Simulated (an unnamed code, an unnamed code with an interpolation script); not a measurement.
# Settings in Wannier-interpolated G0W0: NH4Br (P4/nmm), part 2 of 2

Wanted: errors and cost of interpolated bands of NH4Br (P4/nmm) under coarser or faulty settings.

unnamed code; maximally localised Wannier functions, LDA, plane waves, PAW; PAW set soft_1. Known limits of the many-body steps: not at the basis limit; no spin-orbit coupling; coarse k mesh.

So far. Step 3 (Wannier model on 4×4×4): Near the gap the model misses directly solved bands by 10.4 meV r.m.s. and by 97 meV at most in the window tested. This tests the starting bands, not the corrections carried with them. Step 5 (G0W0: 4×4×4 mesh, 585 empty bands, screening to 150 eV …): The G0W0 gap on the mesh is 6.265 eV.

### 6. G0W0: 2×2×2 mesh, 585 empty bands, screening to 150 eV, PAW set soft_1 files

Level of this step: G0W0 on LDA, plane waves, PAW; PAW set soft_1 (unnamed code).

Input file input.yaml:

```yaml
crystal:
  lattice:
    - [5.826, 0.0, 0.0]
    - [0.0, 5.826, 0.0]
    - [0.0, 0.0, 4.136]
  atoms:
    - { symbol: H, position: [0.0, 0.147, 0.147] }
    - { symbol: H, position: [0.353, 0.5, 0.147] }
    - { symbol: H, position: [0.0, 0.853, 0.147] }
    - { symbol: H, position: [0.647, 0.5, 0.147] }
    - { symbol: H, position: [0.5, 0.353, 0.853] }
    - { symbol: H, position: [0.853, 0.0, 0.853] }
    - { symbol: H, position: [0.5, 0.647, 0.853] }
    - { symbol: H, position: [0.147, 0.0, 0.853] }
    - { symbol: Br, position: [0.0, 0.5, 0.47] }
    - { symbol: Br, position: [0.5, 0.0, 0.53] }
    - { symbol: "N", position: [0.0, 0.0, 0.0] }
    - { symbol: "N", position: [0.5, 0.5, 0.0] }
kpoints:
  mp_grid: { grid: [2, 2, 2] }
hamiltonian:
  xc: lda
  pseudopotentials: { kind: paw, paw: { folder: soft_1 }, xc_functional: pbe }
scf:
  occupations: { method: fixed }
gw:
  n_empty_bands: 585
  ecut_chi: 150.0
  qp_bands: [v12, c4]
  screening: { model: contour_deformation }
```

On the command line:

```
> dft run input.yaml --threads 2 --pin off --max-ram 92160MiB --backend cuda --events-out ev --progress --plain --runs-dir out --devices 1 --max-vram 13GiB
```

Numbers of over 12 decimals in the logs are rounded to 6 here.

The program printed:

```text
GPUs: using 1 of 1 available (devices: 1).
[...]
GPU FFT provider: cuFFT
GPU libraries: cuBLAS 13.8.2, cuFFT 12.4.0, cuSOLVER 12.3.4
Crystal: 12 atoms, lattice volume = 140.385 Å³
Basis set: ecut = 420 eV, 2729 PW (Γ)
Bands: 28, of which v1, the nominal top of the filled ones, is band 16 counted from 1 (15 counted from 0)
Symmetry: 16 space group operations
[...]
k-points: 6 of 8
[...]
0    12     -0.6963   -18.8493     2.3709   -15.0220  0.7782    -2.1907    -2.1527  root
[...]
5    17      5.6848    -4.7816    -3.7127    -9.4838  0.8256     6.6867     6.6743  root
     5    18      5.6848    -4.7816    -3.7127    -9.4838  0.8256     6.6867     6.6743  root
     5    19      6.4235    -4.6943    -3.8187    -9.6122  0.8261     7.5384     7.5227  root
     5    20      6.4235    -4.6943    -3.8187    -9.6122  0.8261     7.5384     7.5227  root
[key lines of the parts left out:]
SCF converged after 7 iterations
Free energy (F): -6266.987782 eV
Fermi energy:    0.237149 eV
```

Elapsed: 22 s, on 1 × NVIDIA H100 80GB HBM3 (shared by 6 runs) with 2 threads of AMD EPYC 7R13 (Zen 3), shared host; peak memory 1.4 GiB; 28 s of CPU time.

The G0W0 gap on the mesh is 6.205 eV.

### 7. G0W0: 4×4×4 mesh, 272 empty bands, screening to 90 eV, PAW set soft_1 files

Changes to input.yaml since step 6:

```diff
@@ -19,3 +19,3 @@
 kpoints:
-  mp_grid: { grid: [2, 2, 2] }
+  mp_grid: { grid: [4, 4, 4] }
 hamiltonian:
@@ -26,4 +26,4 @@
 gw:
-  n_empty_bands: 585
-  ecut_chi: 150.0
+  n_empty_bands: 272
+  ecut_chi: 90
   qp_bands: [v12, c4]
```

The program printed:

```text
GPUs: using 1 of 1 available (devices: 1).
[...]
GPU FFT provider: cuFFT
GPU libraries: cuBLAS 13.8.2, cuFFT 12.4.0, cuSOLVER 12.3.4
Crystal: 12 atoms, lattice volume = 140.385 Å³
Basis set: ecut = 420 eV, 2729 PW (Γ)
Bands: 28, of which v1, the nominal top of the filled ones, is band 16 counted from 1 (15 counted from 0)
Symmetry: 16 space group operations
[...]
k-points: 18 of 64
[...]
0    12     -0.7317   -18.8058     2.4731   -15.0411  0.7857    -2.0489    -2.0233  root
[...]
17    17      5.6838    -4.8875    -3.4838    -9.4940  0.8372     6.8189     6.8065  root
    17    18      5.6838    -4.8875    -3.4838    -9.4940  0.8372     6.8189     6.8065  root
    17    19      6.4143    -4.7424    -3.5953    -9.6055  0.8373     7.6987     7.6820  root
    17    20      6.4143    -4.7424    -3.5953    -9.6055  0.8373     7.6987     7.6820  root
[key lines of the parts left out:]
SCF converged after 7 iterations
Free energy (F): -6267.140865 eV
Fermi energy:    0.193601 eV
```

The job ended after 48 s (1 × NVIDIA H100 80GB HBM3 (shared by 6 runs) with 2 threads; peak memory 1.4 GiB; 76 s of CPU time).

The G0W0 gap on the mesh is 6.114 eV.

### 8. G0W0: 4×4×4 mesh, 585 empty bands, screening to 150 eV, plasmon pole, PAW set soft_1 files

Changes to input.yaml since step 7:

```diff
@@ -26,5 +26,5 @@
 gw:
-  n_empty_bands: 272
-  ecut_chi: 90
+  n_empty_bands: 585
+  ecut_chi: 150.0
   qp_bands: [v12, c4]
-  screening: { model: contour_deformation }
+  screening: { model: godby_needs }
```

The program printed:

```text
GPUs: using 1 of 1 available (devices: 1).
[...]
GPU FFT provider: cuFFT
GPU libraries: cuBLAS 13.8.2, cuFFT 12.4.0, cuSOLVER 12.3.4
Crystal: 12 atoms, lattice volume = 140.385 Å³
Basis set: ecut = 420 eV, 2729 PW (Γ)
Bands: 28, of which v1, the nominal top of the filled ones, is band 16 counted from 1 (15 counted from 0)
Symmetry: 16 space group operations
[...]
k-points: 18 of 64
[...]
0    12     -0.7317   -18.8058     2.2917   -15.0411  0.7995    -2.2214    -2.2046  root
[...]
17    17      5.6838    -4.8875    -3.5108    -9.4940  0.8427     6.7869     6.7795  root
    17    18      5.6838    -4.8875    -3.5108    -9.4940  0.8427     6.7869     6.7795  root
    17    19      6.4143    -4.7424    -3.6329    -9.6055  0.8432     7.6539     7.6445  root
    17    20      6.4143    -4.7424    -3.6329    -9.6055  0.8432     7.6539     7.6445  root
[key lines of the parts left out:]
SCF converged after 7 iterations
Free energy (F): -6267.140865 eV
Fermi energy:    0.193601 eV
```

Run time: 3.5 min. Hardware: 1 × NVIDIA H100 80GB HBM3 (shared by 6 runs) with 2 threads; peak memory 4.3 GiB; 5.9 min of CPU time.

The G0W0 gap on the mesh is 6.257 eV.

### 9. Interpolated results

Times are wall times on 1 × NVIDIA H100 80GB HBM3 (shared by 6 runs) with 2 threads of AMD EPYC 7R13 (Zen 3), shared host, good to a factor of about two.

| GW mesh | empty bands | cutoff (eV) | frequency | gap on mesh (eV) | gap over zone (eV) | direct gap (eV) | valence width (eV) | GW time |
| --- | --- | --- | --- | --- | --- | --- | --- | --- |
| 4×4×4 | 585 | 150 | contour deformation | 6.265 | 6.265 | 6.265 | 8.176 | 74 s |
| 2×2×2 | 585 | 150 | contour deformation | 6.205 | 6.230 | 6.240 | 8.088 | 22 s |
| 4×4×4 | 272 | 90 | contour deformation | 6.114 | 6.114 | 6.114 | 8.171 | 48 s |
| 4×4×4 | 585 | 150 | plasmon pole | 6.257 | 6.257 | 6.257 | 8.210 | 3.5 min |

### 10. Results

```
4×4×4 mesh, 585 empty bands, screening to 150 eV, PAW set soft_1 files               : 6.26 eV
2×2×2 mesh, 585 empty bands, screening to 150 eV, PAW set soft_1 files               : 6.23 eV
4×4×4 mesh, 272 empty bands, screening to 90 eV, PAW set soft_1 files                : 6.11 eV
4×4×4 mesh, 585 empty bands, screening to 150 eV, plasmon pole, PAW set soft_1 files : 6.26 eV
```

The largest change, −0.15 eV in the gap over the zone, comes with 4×4×4 mesh, 272 empty bands, screening to 90 eV, PAW set soft_1 files. The first run is a reference, not a converged one, and where a row moves several settings no single cause can be named. Rows on another GW mesh add that mesh's corrections to the bands of the one model. Coarser Wannier mesh (4×4×4): the miss near the gap goes from 3 (the model on 8×8×8) to 10 meV and the total spread from 41.2 to 37.9 Å². Windows typed from the Fermi level (4×4×4): the miss near the gap goes from 10 (the model on 4×4×4) to 10 meV and the total spread from 37.9 to 37.4 Å². With 2×2×2 mesh, 585 empty bands, screening to 150 eV, PAW set soft_1 files the gap over the zone moves by −0.03 eV and that on the mesh by −0.06 eV. With 4×4×4 mesh, 272 empty bands, screening to 90 eV, PAW set soft_1 files the gap over the zone moves by −0.15 eV and that on the mesh by −0.15 eV. With 4×4×4 mesh, 585 empty bands, screening to 150 eV, plasmon pole, PAW set soft_1 files the gap over the zone moves by −0.01 eV and that on the mesh by −0.01 eV. Gaps over the zone and on the mesh differ where an edge lies off the mesh, or where a GW run starts from another density: the starting gap over the zone is 3.755 eV, on the GW meshes it is 3.755 eV and 3.720 eV. The 4×4×4 mesh is coarse for this cell (its supercell is 17 Å along the shortest edge). The RPA ε∞ on it, from the LDA start, is 2.84 and 2.90; such meshes misread the long-range screening, most where the gap is narrow. The many-body steps are scalar-relativistic: spin-orbit coupling is not in them.

[Paths, hosts, dates, memory and timing lines, banners, echoed tables and standing remarks are left out of the program output.]

[Logs are printed without paths, hosts, clocks, repeated set-up lines and the standing remarks that a program may print on its own settings, such as how far it seeks lower states.]

[Runs of the session that timed out or met a known fault of the program may be left out.]

[Hosts, paths, dates, database ids (printed as entryN), source tags and the programs' standing remarks are cut or masked in the printed files.]
